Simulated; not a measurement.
# SrO (Fm-3m): La_Sr, q = 0

Wanted: the geometry of La_Sr at charge 0 in SrO (Fm-3m), and the states that it brings. We take a cell of 54 host atoms with 1 Sr taken out and 1 La put in.

Calculated with an electronic-structure code; plane-wave PAW DFT, r2SCAN; relaxation and single points of a defect supercell.

**1. Starting point**

The cell holds 54 atoms: 26 Sr, 27 O and 1 La. Cell: a = 10.947 Å, b = 10.947 Å, c = 10.947 Å, α = 60.0°, β = 60.0°, γ = 60.0°. It derives from SrO (space group Fm-3m). Nearest the centre at fractional (0.500, 0.500, 0.500): La27 at 0.00 Å, O30 at 2.58 Å, O36 at 2.58 Å, O52 at 2.58 Å, O48 at 2.58 Å, O46 at 2.58 Å, O34 at 2.58 Å, Sr11 at 3.65 Å.

Known beforehand: the electronic dielectric constant, 3.86, and the static one, 21.43, computed on the host (DFPT, PBEsol, on the r2SCAN cell), and a cell off the functional's own equilibrium shifts the ionic part.

The cell's shortest repeat is 10.9 Å.

The run is spin-polarised, with the moment locked to 1 μB.

**2. Geometry, r2SCAN**

Random displacements of about 0.05 Å break the site symmetry at the start, so that the relaxation can reach a distorted minimum if there is one. Forces are taken at one point at (¼, ¼, ¼). The electron count is odd, so at least one spin is unpaired; this run locks the moment at 1 μB.

File q0_M1.relax/input.yaml:

```yaml
crystal:
  lattice:
    - [0.0, 7.74040792, 7.74040792]
    - [7.74040792, 0.0, 7.74040792]
    - [7.74040792, 7.74040792, 0.0]
  atoms:
    - { symbol: Sr, position: [0.16666667, 0.16666667, 0.16666667] }
    - { symbol: O, position: [0.0, 0.0, 0.0] }
    - { symbol: Sr, position: [0.16666667, 0.16666667, 0.5] }
    - { symbol: O, position: [0.0, 0.0, 0.33333333] }
    - { symbol: Sr, position: [0.16666667, 0.16666667, 0.83333333] }
    - { symbol: O, position: [0.0, 0.0, 0.66666667] }
    - { symbol: Sr, position: [0.16666667, 0.5, 0.16666667] }
    - { symbol: O, position: [0.0, 0.33333333, 0.0] }
    - { symbol: Sr, position: [0.16666667, 0.5, 0.5] }
    - { symbol: O, position: [0.0, 0.33333333, 0.33333333] }
    - { symbol: Sr, position: [0.16666667, 0.5, 0.83333333] }
    - { symbol: O, position: [0.0, 0.33333333, 0.66666667] }
    - { symbol: Sr, position: [0.16666667, 0.83333333, 0.16666667] }
    - { symbol: O, position: [0.0, 0.66666667, 0.0] }
    - { symbol: Sr, position: [0.16666667, 0.83333333, 0.5] }
    - { symbol: O, position: [0.0, 0.66666667, 0.33333333] }
    - { symbol: Sr, position: [0.16666667, 0.83333333, 0.83333333] }
    - { symbol: O, position: [0.0, 0.66666667, 0.66666667] }
    - { symbol: Sr, position: [0.5, 0.16666667, 0.16666667] }
    - { symbol: O, position: [0.33333333, 0.0, 0.0] }
    - { symbol: Sr, position: [0.5, 0.16666667, 0.5] }
    - { symbol: O, position: [0.33333333, 0.0, 0.33333333] }
    - { symbol: Sr, position: [0.5, 0.16666667, 0.83333333] }
    - { symbol: O, position: [0.33333333, 0.0, 0.66666667] }
    - { symbol: Sr, position: [0.5, 0.5, 0.16666667] }
    - { symbol: O, position: [0.33333333, 0.33333333, 0.0] }
    - { symbol: La, position: [0.5, 0.5, 0.5] }
    - { symbol: O, position: [0.33333333, 0.33333333, 0.33333333] }
    - { symbol: Sr, position: [0.5, 0.5, 0.83333333] }
    - { symbol: O, position: [0.33333333, 0.33333333, 0.66666667] }
    - { symbol: Sr, position: [0.5, 0.83333333, 0.16666667] }
    - { symbol: O, position: [0.33333333, 0.66666667, 0.0] }
    - { symbol: Sr, position: [0.5, 0.83333333, 0.5] }
    - { symbol: O, position: [0.33333333, 0.66666667, 0.33333333] }
    - { symbol: Sr, position: [0.5, 0.83333333, 0.83333333] }
    - { symbol: O, position: [0.33333333, 0.66666667, 0.66666667] }
    - { symbol: Sr, position: [0.83333333, 0.16666667, 0.16666667] }
    - { symbol: O, position: [0.66666667, 0.0, 0.0] }
    - { symbol: Sr, position: [0.83333333, 0.16666667, 0.5] }
    - { symbol: O, position: [0.66666667, 0.0, 0.33333333] }
    - { symbol: Sr, position: [0.83333333, 0.16666667, 0.83333333] }
    - { symbol: O, position: [0.66666667, 0.0, 0.66666667] }
    - { symbol: Sr, position: [0.83333333, 0.5, 0.16666667] }
    - { symbol: O, position: [0.66666667, 0.33333333, 0.0] }
    - { symbol: Sr, position: [0.83333333, 0.5, 0.5] }
    - { symbol: O, position: [0.66666667, 0.33333333, 0.33333333] }
    - { symbol: Sr, position: [0.83333333, 0.5, 0.83333333] }
    - { symbol: O, position: [0.66666667, 0.33333333, 0.66666667] }
    - { symbol: Sr, position: [0.83333333, 0.83333333, 0.16666667] }
    - { symbol: O, position: [0.66666667, 0.66666667, 0.0] }
    - { symbol: Sr, position: [0.83333333, 0.83333333, 0.5] }
    - { symbol: O, position: [0.66666667, 0.66666667, 0.33333333] }
    - { symbol: Sr, position: [0.83333333, 0.83333333, 0.83333333] }
    - { symbol: O, position: [0.66666667, 0.66666667, 0.66666667] }
  host:
    repeats: [3, 3, 3]
    atoms:
      - { symbol: Sr, position: [0.5, 0.5, 0.5] }
      - { symbol: O, position: [0.0, 0.0, 0.0] }
basis:
  ecutwfc: 500
  xc_grid: 2
hamiltonian:
  xc: r2scan
  pseudopotentials: { kind: paw, paw: { folder: soft_1 } }
kpoints:
  mp_grid: { grid: [1, 1, 1], shift: [0.25, 0.25, 0.25] }
magnetization:
  spin_polarized: true
  initial_magnetization: 1
  spin_locking: { lock_magnetization: hard }
scf:
  occupations: { method: fixed }
  max_iter: 80
output:
  forces: true
  charged_corrections:
    epsilon: 3.86
    static_epsilon: 21.43
    defect_position: [0.5, 0.5, 0.5]
relax:
  f_tol: 0.02
  max_steps: 80
  random_displacement: { amplitude: 0.05, seed: 3220 }
checkpoint:
  write: "../q0_M1.relax.run"
  compress: false
  write_wavefunctions: true
  write_every: 100000
```

Started as:

```
$ dft run input.yaml --threads 8 --pin off --max-ram 15073MiB --backend cpu --events-out ev --progress --plain --runs-dir out
```

Numbers of over 12 decimals in the logs are rounded to 6 here.

Output:

```text
[... repeated set-up lines and file paths are left out, and long positions are rounded to six places ...]
Warning: This run holds its total moment fixed (magnetization.spin_locking.lock_magnetization: hard) and mixes its density by anderson or broyden (scf.mixing.algorithm, typed or taken by auto). [...]
Engine: dft, aarch64-unknown-linux-gnu
Pseudopotentials: kind: paw
Pseudopotential: Sr, paw, valence charge 10, recommended cutoff 500 eV (meta_gga), soft_1/Sr.paw
Pseudopotential: O, paw, valence charge 6, recommended cutoff 500 eV (meta_gga), soft_1/O.paw
Pseudopotential: La, paw, valence charge 11, recommended cutoff 500 eV (meta_gga), soft_1/La.paw
Functional definition: r2SCAN
  parameter k0 = 0.174
  parameter k1 = 0.065
  parameter a1 = 4.9479
  exchange = r2scan_x(k0 = k0, k1 = k1, a1 = a1)
  correlation = r2scan_c
Crystal: 54 atoms, lattice volume = 927.516 Å³
Basis set: ecut = 500 eV, 23505 PW (Γ), exchange–correlation on 160×160×160 points (8 copies of the dense FFT grid, shifted against one another)
Bands: 271, of which v1, the nominal top of the filled ones, is band 217 counted from 1 (216 counted from 0)
Symmetry: 1 space group operations
k-points: 1
Non-local potential: Sr, projectors of the file, l = 0: 3, l = 1: 2, l = 2: 2
Non-local potential: O, projectors of the file, l = 0: 2, l = 1: 2, l = 2: 1
Non-local potential: La, projectors of the file, l = 0: 3, l = 1: 2, l = 2: 2, l = 3: 3
PAW form: soft (Blöchl's): semilocal exchange-correlation on the pseudo side does not see the compensation charge
PAW frozen core: Sr, regenerated for the run's functional (the file was generated under x = pbe(κ = 0.804, μ = 0.219515), c = pbe(β = 0.066725))
PAW frozen core: O, regenerated for the run's functional (the file was generated under x = pbe(κ = 0.804, μ = 0.219515), c = pbe(β = 0.066725))
PAW frozen core: La, regenerated for the run's functional (the file was generated under x = pbe(κ = 0.804, μ = 0.219515), c = pbe(β = 0.066725))
PAW one-centre angular grid: Sr, 302 points (default); XC on 160 Gauss nodes
PAW one-centre angular grid: O, 302 points (default); XC on 160 Gauss nodes
PAW one-centre angular grid: La, 974 points (default); XC on 160 Gauss nodes
Initial density: superposition of atomic densities (chi_scale 0.1, normalization cell, long waves kept (reshape's long-wave potential 0.05 eV rms))
Starting moments: Σ|m| = 1 μB on 54 of 54 sites
Initial wavefunctions: pseudopotential atomic-orbital guess
Functional: x = r2scan, c = r2scan; τ floored in thin density (d = 2e-4 eV/Å³)
SCF iter   1: F=—  HF=-114139.600512 eV  |F-HF|=—  |Δ(HF+E_count)|=         —  Δρ=3.77e-2 (↑3.77e-2 ↓3.71e-2)  dr2=4.05e1  dr2_τ=4.54e-1  dr2_m=1.24e-2  M=1.000 μB ∫|m|=1.009 μB  β_m=1.20  ethr=3.10e-3  ⟨swp⟩=12.0  Hψ=2578  notcnv=0  defer=104
preconditioner: auto → Resta (q_TF=auto, 2.403 Å⁻¹)  ε∞=3.4  [insulator: Δε(μ)=0.031 eV  Ē_g=15.456 eV  n_scr=228 (ndim 8)  ℏωp=23.7 eV  f_vac=0.000  ε∞_Penn≈3.4]
spin=Collinear: Resta preconditioning applied to the charge; magnetization (m = ρ↑ − ρ↓) channel mixes plain (no charge-response kernel on spin).
SCF iter   2: F=—  HF=-114137.420261 eV  |F-HF|=—  |Δ(HF+E_count)|=    2.18e0  Δρ=1.59e-2 (↑1.59e-2 ↓1.56e-2)  dr2=9.23e0  dr2_τ=1.72e-1  dr2_m=1.43e-3  M=1.000 μB ∫|m|=1.087 μB  β_m=1.20  ethr=3.10e-3  ⟨swp⟩=3.5  Hψ=947  notcnv=0  defer=103  κ⁻¹=1.0e0(r=1)
SCF iter   3: F=—  HF=-114137.951567 eV  |F-HF|=—  |Δ(HF+E_count)|=   5.31e-1  Δρ=1.02e-2 (↑1.01e-2 ↓1.02e-2)  dr2=4.45e0  dr2_τ=3.51e-2  dr2_m=4.30e-4  M=1.000 μB ∫|m|=1.129 μB  β_m=1.20  ethr=2.13e-3  ⟨swp⟩=4.0  Hψ=531  notcnv=0  defer=105  κ⁻¹=3.4e-2(r=2)
SCF iter   4: F=—  HF=-114139.249451 eV  |F-HF|=—  |Δ(HF+E_count)|=    1.30e0  Δρ=3.60e-3 (↑3.60e-3 ↓3.45e-3)  dr2=5.40e-1  dr2_τ=4.37e-3  dr2_m=6.17e-4  M=1.000 μB ∫|m|=1.162 μB  β_m=1.20  ethr=1.03e-3  ⟨swp⟩=7.0  Hψ=899  notcnv=0  defer=105  κ⁻¹=7.7e-3(r=3)
SCF iter   5: F=—  HF=-114139.333365 eV  |F-HF|=—  |Δ(HF+E_count)|=   8.39e-2  Δρ=1.91e-3 (↑1.83e-3 ↓1.91e-3)  dr2=9.70e-2  dr2_τ=1.46e-3  dr2_m=2.02e-4  M=1.000 μB ∫|m|=1.128 μB  β_m=1.20  ethr=1.25e-4  ⟨swp⟩=5.5  Hψ=984  notcnv=0  defer=105  κ⁻¹=1.4e-3(r=4)
SCF iter   6: F=—  HF=-114139.367630 eV  |F-HF|=—  |Δ(HF+E_count)|=   3.43e-2  Δρ=7.99e-4 (↑7.99e-4 ↓7.54e-4)  dr2=1.56e-2  dr2_τ=2.69e-4  dr2_m=6.25e-5  M=1.000 μB ∫|m|=1.120 μB  β_m=1.20  ethr=2.24e-5  ⟨swp⟩=8.0  Hψ=853  notcnv=0  defer=105  κ⁻¹=1.8e-4(r=5)
SCF iter   7: F=—  HF=-114139.373665 eV  |F-HF|=—  |Δ(HF+E_count)|=   6.03e-3  Δρ=3.42e-4 (↑3.10e-4 ↓3.42e-4)  dr2=3.15e-3  dr2_τ=5.93e-5  dr2_m=3.43e-5  M=1.000 μB ∫|m|=1.122 μB  β_m=1.20  ethr=3.60e-6  ⟨swp⟩=3.5  Hψ=725  notcnv=0  defer=105  κ⁻¹=9.0e-5(r=6)
SCF iter   8: F=—  HF=-114139.377095 eV  |F-HF|=—  |Δ(HF+E_count)|=   3.43e-3  Δρ=1.20e-4 (↑1.19e-4 ↓1.20e-4)  dr2=2.34e-4  dr2_τ=8.28e-6  dr2_m=1.01e-5  M=1.000 μB ∫|m|=1.119 μB  β_m=1.20  ethr=7.27e-7  ⟨swp⟩=5.0  Hψ=939  notcnv=0  defer=105  κ⁻¹=1.1e-5(r=7)
SCF iter   9: F=—  HF=-114139.377240 eV  |F-HF|=—  |Δ(HF+E_count)|=   1.46e-4  Δρ=7.89e-5 (↑7.89e-5 ↓7.84e-5)  dr2=1.03e-4  dr2_τ=3.10e-6  dr2_m=3.71e-7  M=1.000 μB ∫|m|=1.117 μB  β_m=1.20  ethr=5.41e-8  ⟨swp⟩=3.0  Hψ=810  notcnv=0  defer=105  κ⁻¹=1.2e-6(r=8)
SCF iter  10: F=—  HF=-114139.377316 eV  |F-HF|=—  |Δ(HF+E_count)|=   7.57e-5  Δρ=3.31e-5 (↑3.31e-5 ↓3.27e-5)  dr2=1.96e-5  dr2_τ=6.08e-7  dr2_m=4.92e-7  M=1.000 μB ∫|m|=1.116 μB  β_m=1.20  ethr=2.38e-8  ⟨swp⟩=3.0  Hψ=820  notcnv=0  defer=105  κ⁻¹=1.9e-6(r=8)
SCF iter  11: F=—  HF=-114139.377331 eV  |F-HF|=—  |Δ(HF+E_count)|=   1.45e-5  Δρ=1.23e-5 (↑1.22e-5 ↓1.23e-5)  dr2=4.15e-6  dr2_τ=8.35e-8  dr2_m=7.79e-8  M=1.000 μB ∫|m|=1.116 μB  β_m=1.20  ethr=2.31e-9  ⟨swp⟩=6.5  Hψ=1802  notcnv=0  κ⁻¹=8.7e-7(r=8)
SCF iter  12: F=-114139.377332 eV  HF=-114139.377332 eV  |F-HF|=5.21e-9  |Δ(HF+E_count)|=   1.59e-6  Δρ=5.68e-6 (↑5.24e-6 ↓5.68e-6)  dr2=9.22e-7  dr2_τ=1.72e-8  dr2_m=1.66e-8  M=1.000 μB ∫|m|=1.116 μB  ethr=9.59e-10  ⟨swp⟩=5.5  Hψ=1558  notcnv=0
SCF 1 converged in 12 iterations: F = -114139.377332 eV  dr2 = 9.22e-7
  greatest PAW one-centre occupation: 0.989 electrons in one spin orbital (limit 2), on the Sr atom at site 52 (counted from 0), in its partial waves of l = 0
relax step   1: F+E_penalty+E_count = -114139.37733224 eV  Δ(F+E_penalty+E_count) = +0.000e0 eV  max|allowed force component| = 7.453e-1 eV/Å  Δτ_max = 0.0000 Å  (12 SCF iters, dr2 threshold 1.00e-5 eV, accepted)
[... the SCF cycles and remarks between the steps are left out from here to the last step ...]
relax step   2: F+E_penalty+E_count = -114137.82499875 eV  Δ(F+E_penalty+E_count) = +1.552e0 eV  max|allowed force component| = 1.785e0 eV/Å  Δτ_max = 0.1980 Å  (11 SCF iters, dr2 threshold 3.47e-5 eV, rejected (line search))
relax step   3: F+E_penalty+E_count = -114139.94444850 eV  Δ(F+E_penalty+E_count) = -5.671e-1 eV  max|allowed force component| = 2.336e-1 eV/Å  Δτ_max = 0.0990 Å  (14 SCF iters, accepted)
relax step   4: F+E_penalty+E_count = -114140.01417732 eV  Δ(F+E_penalty+E_count) = -6.973e-2 eV  max|allowed force component| = 5.936e-2 eV/Å  Δτ_max = 0.0460 Å  (10 SCF iters, dr2 threshold 3.41e-6 eV, accepted)
relax step   5: F+E_penalty+E_count = -114140.01506107 eV  Δ(F+E_penalty+E_count) = -8.837e-4 eV  max|allowed force component| = 6.334e-2 eV/Å  Δτ_max = 0.0239 Å  (10 SCF iters, accepted)
relax step   6: F+E_penalty+E_count = -114140.01665150 eV  Δ(F+E_penalty+E_count) = -1.590e-3 eV  max|allowed force component| = 4.810e-2 eV/Å  Δτ_max = 0.0189 Å  (11 SCF iters, accepted)
relax step   7: F+E_penalty+E_count = -114140.01849941 eV  Δ(F+E_penalty+E_count) = -1.848e-3 eV  max|allowed force component| = 4.165e-3 eV/Å  Δτ_max = 0.0073 Å  (6 SCF iters, dr2 threshold 1.33e-6 eV, accepted)
iter 1 solved again at ethr=1.31e-10 eV; its pass at ethr=3.10e-3 eV (dr2=5.67e-7 eV) is discarded
SCF iter   1: F=—  HF=-114140.018499 eV  |F-HF|=—  |Δ(HF+E_count)|=         —  Δρ=3.65e-6 (↑3.50e-6 ↓3.65e-6)  dr2=5.67e-7  dr2_τ=6.95e-9  dr2_m=4.01e-9  M=1.000 μB ∫|m|=1.150 μB  β_m=1.20  ethr=1.31e-10  ⟨swp⟩=1.0  Hψ=1387  notcnv=0  defer=102
SCF iter   2: F=—  HF=-114140.018499 eV  |F-HF|=—  |Δ(HF+E_count)|=   1.11e-8  Δρ=2.67e-6 (↑2.63e-6 ↓2.67e-6)  dr2=3.29e-7  dr2_τ=3.24e-9  dr2_m=2.60e-10  M=1.000 μB ∫|m|=1.150 μB  β_m=1.20  ethr=1.31e-10  ⟨swp⟩=1.5  Hψ=450  notcnv=0  defer=102  κ⁻¹=1.0e0(r=1)
SCF iter   3: F=—  HF=-114140.018500 eV  |F-HF|=—  |Δ(HF+E_count)|=   6.52e-8  Δρ=9.59e-7 (↑9.59e-7 ↓9.25e-7)  dr2=3.67e-8  dr2_τ=4.20e-10  dr2_m=1.74e-9  M=1.000 μB ∫|m|=1.150 μB  β_m=1.20  ethr=2.31e-11  ⟨swp⟩=3.0  Hψ=1815  notcnv=0  κ⁻¹=3.6e-2(r=2)
SCF iter   4: F=-114140.018500 eV  HF=-114140.018500 eV  |F-HF|=6.11e-9  |Δ(HF+E_count)|=   3.99e-9  Δρ=6.79e-7 (↑6.79e-7 ↓5.67e-7)  dr2=2.31e-8  dr2_τ=1.08e-10  dr2_m=1.57e-10  M=1.000 μB ∫|m|=1.150 μB  ethr=8.47e-12  ⟨swp⟩=3.5  Hψ=1345  notcnv=0
SCF 8 converged in 4 iterations: F = -114140.018500 eV  dr2 = 2.31e-8
relax step   8: F+E_penalty+E_count = -114140.01849955 eV  Δ(F+E_penalty+E_count) = -1.381e-7 eV  max|allowed force component| = 4.156e-3 eV/Å  Δτ_max = 0.0000 Å  (4 SCF iters, accepted)
NSCF: frozen V_eff on 1 k-points
the band table was solved once a step of the walk had ended and its energy, with any forces and stress, was formed, with the checks that follow a solve (2791 applications of the Hamiltonian). They found nothing against the state; [...]
iter 1 solved again at ethr=5.35e-12 eV; its pass at ethr=3.10e-3 eV (dr2=2.31e-8 eV) is discarded
SCF iter   1: F=—  HF=-114140.018500 eV  |F-HF|=—  |Δ(HF+E_count)|=         —  Δρ=6.80e-7 (↑6.80e-7 ↓5.67e-7)  dr2=2.30e-8  dr2_τ=1.09e-10  dr2_m=1.58e-10  M=1.000 μB ∫|m|=1.150 μB  β_m=1.20  ethr=5.35e-12  ⟨swp⟩=2.0  Hψ=1662  notcnv=0
SCF iter   2: F=-114140.018500 eV  HF=-114140.018500 eV  |F-HF|=3.43e-9  |Δ(HF+E_count)|=  4.51e-10  Δρ=5.04e-7 (↑5.04e-7 ↓4.69e-7)  dr2=1.50e-8  dr2_τ=6.14e-11  dr2_m=1.82e-11  M=1.000 μB ∫|m|=1.150 μB  ethr=5.31e-12  ⟨swp⟩=2.5  Hψ=984  notcnv=0
SCF 9 converged in 2 iterations: F = -114140.018500 eV  dr2 = 1.50e-8
NSCF: frozen V_eff on 1 k-points
the band table was solved once a step of the walk had ended and its energy, with any forces and stress, was formed, with the checks that follow a solve (1879 applications of the Hamiltonian). They found nothing against the state; [...]
SCF converged after 2 iterations
Stability not checked: this state was not tested for a lower state beside it, because the mixer in use, unlike msr1, does not test its closes by its own steps (another_mixer; see scf.mixing.algorithm and scf.lower_state_search)
Magnetization: 1.0000 μB (217.0000 up, 216.0000 down)
Absolute magnetization: 1.1464 μB (∫|ρ↑−ρ↓|, with the PAW one-centre terms)
Spin contamination: 0.0006 ħ² per cell (⟨S²⟩ above its minimum at these occupations)
Per-site moments (μB) at R_I (Å): [(0.00618393, 1.062439), (-0.00117184, 1.061480), (0.00617577, 1.063178), [... 51 left out ...]
Free energy (F): -114140.018500 eV
Harris-Foulkes:  -114140.018500 eV  (|F-HF|=3.43e-9)
Internal energy: -114140.018500 eV  (E = F + TS)
E sigma→0 (E₀):  -114140.018500 eV
Fermi energy:    11.727521 (↑ 11.727521, ↓ 7.557974) eV
--- Per-component energies (eV) ---
  E_band       = -1848.050324
  E_kinetic    = 10905.158055
  E_local      = -23586.687695  (includes V_loc(G=0)·N_el)
  E_nonlocal   = 7525.206216
  E_hartree    = 6360.912193
  E_xc         = -6398.121148
  E_vxc        = -7433.449010  (∫ρ·V_xc dr)
  E_paw        = -80386.373768  (= ΣΔE_a)
  E_vpaw       = -2405.764288  (= ΣTr[D̂ρ^β])
  E_aug_tail   = 0.007450  (compensation charges beyond the density's cutoff)
  E_vtau       = 425.654657  (kinetic-family band-sum trace: ∫τ·v_τ [+ j·A + Jᵃ·Aᵃ] dr)
  E_ewald      = -28555.528674
  E_core_change = -4.591129  (= ΣΔE_core)
  E_smearing   = -0.000000  (= −TS)
  E_closure    = -0.000000  (closes the sum)
  Σ components = -114140.018500   (vs F -114140.018500, Δ=0.00e0)
--- Forces (eV/Å), atoms counted from 1 ---
  atom   1  Sr    -0.00001649     0.00045107    -0.00000542
  atom   2  O     -0.00049316     0.00110379    -0.00180433
  [... 6 atoms left out ...]
  atom   9  Sr     0.00071573     0.00243715     0.00304240
  [... 1 atom left out ...]
  atom  11  Sr     0.00071868    -0.00061423    -0.00128138
  [... 3 atoms left out ...]
  atom  15  Sr     0.00145480    -0.00242747     0.00304476
  [... 11 atoms left out ...]
  atom  27  La    -0.00365461    -0.00148006    -0.00063187
  [... 2 atoms left out ...]
  atom  30  O     -0.00092060     0.00067004    -0.00389246
  [... 3 atoms left out ...]
  atom  34  O     -0.00102405     0.00058454     0.00153465
  [... 1 atom left out ...]
  atom  36  O     -0.00314305     0.00133422     0.00090480
  [... 9 atoms left out ...]
  atom  46  O      0.00413008     0.00066126     0.00004039
  [... 1 atom left out ...]
  atom  48  O      0.00083836     0.00009903    -0.00031547
  [... 3 atoms left out ...]
  atom  52  O      0.00055574    -0.00096269     0.00206592
  [... 2 atoms left out ...]
  max |Σ_I F_I| component: 9.00e-4 eV/Å
--- Band table (eV) ---
  k-point 0 ↑: bands = ["-25.7181", "-25.6698", "-25.6556", "-25.6475", [... 263 left out ...] "15.1501", "15.1615", "15.5151", "15.5202"]
  k-point 0 ↓: bands = ["-25.7074", "-25.6586", "-25.6447", "-25.6363", [... 263 left out ...] "15.1781", "15.1785", "15.5563", "15.5569"]
--- Relaxed structure (8 steps of the walk, 7 accepted, 0 SCFs on fresh bases) ---
  F+E_penalty+E_count = -114140.01849955 eV   max|allowed force component| = 4.156e-3 eV/Å
  atoms:
    - { symbol: Sr, position: [0.166509, 0.166428, 0.166863] }
    - { symbol: O, position: [-5.156907474553933e-5, -0.000346, -3.55149138131685e-5] }
    [... 6 atoms left out ...]
    - { symbol: Sr, position: [0.164208, 0.500184, 0.500582] }
    [... 1 atom left out ...]
    - { symbol: Sr, position: [0.164585, 0.500376, 0.834199] }
    [... 3 atoms left out ...]
    - { symbol: Sr, position: [0.164556, 0.833736, 0.500810] }
    [... 11 atoms left out ...]
    - { symbol: La, position: [0.499976, 0.499605, 0.499972] }
    [... 2 atoms left out ...]
    - { symbol: O, position: [0.340020, 0.337125, 0.661283] }
    [... 3 atoms left out ...]
    - { symbol: O, position: [0.339884, 0.660991, 0.337423] }
    [... 1 atom left out ...]
    - { symbol: O, position: [0.340180, 0.660706, 0.661083] }
    [... 9 atoms left out ...]
    - { symbol: O, position: [0.659675, 0.338476, 0.338872] }
    [... 1 atom left out ...]
    - { symbol: O, position: [0.659973, 0.338199, 0.662580] }
    [... 3 atoms left out ...]
    - { symbol: O, position: [0.659907, 0.662116, 0.338691] }
    [... 2 atoms left out ...]
```

It took 3.9 min on 8 threads of Arm Neoverse V1, shared host; peak memory 4 GiB; 30 min of CPU time.

Step by step:

```csv
step,energy less that of the first step (eV),largest force component (eV/Å)
1,0.0000,0.7453
2,1.5523,1.7851
3,-0.5671,0.2336
4,-0.6368,0.0594
5,-0.6377,0.0633
6,-0.6393,0.0481
7,-0.6412,0.0042
8,-0.6412,0.0042
```

Relaxation step 2 was tried and not accepted.

The atoms that moved most (Å, from the sites as typed, ahead of the random displacement, the mean shift of all atoms taken out):

```csv
atom,dx,dy,dz,length
O36,-0.086,0.010,0.010,0.087
O46,0.086,-0.011,-0.011,0.087
O30,-0.009,0.011,0.085,0.086
O52,0.009,-0.010,-0.084,0.085
O48,0.009,-0.083,-0.011,0.084
O34,-0.009,0.083,0.010,0.084
Sr31,0.000,-0.019,0.020,0.028
Sr23,0.000,0.019,-0.019,0.027
```

The largest force component ends at 0.0042 eV/Å, within the tolerance of 0.02 eV/Å. The energy fell by 0.64 eV, counted from the randomly displaced start.

Neighbours of La27 at the end:

```csv
atom,distance (Å)
O36,2.494
O46,2.494
O30,2.496
O52,2.496
O48,2.497
O34,2.497
Sr15,3.665
Sr39,3.665
Sr43,3.665
Sr11,3.665
Sr45,3.669
Sr9,3.669
Sr29,3.672
Sr33,3.672
Sr25,3.673
Sr21,3.673
```

(Part 1 of 2 ends here.)

[Logs are printed without paths, hosts, clocks, repeated set-up lines and the standing remarks that a program may print on its own settings, such as how far it seeks lower states.]

[Hosts, paths, dates, database ids (printed as entryN), source tags and the programs' standing remarks are cut or masked in the printed files.]

[A defect's name tells the site on which it was built; relaxed atoms can leave that site.]

[For some hosts the program warned that the k-mesh of the response run may be too coarse for force constants and the static dielectric constant; such warnings are not shown here.]
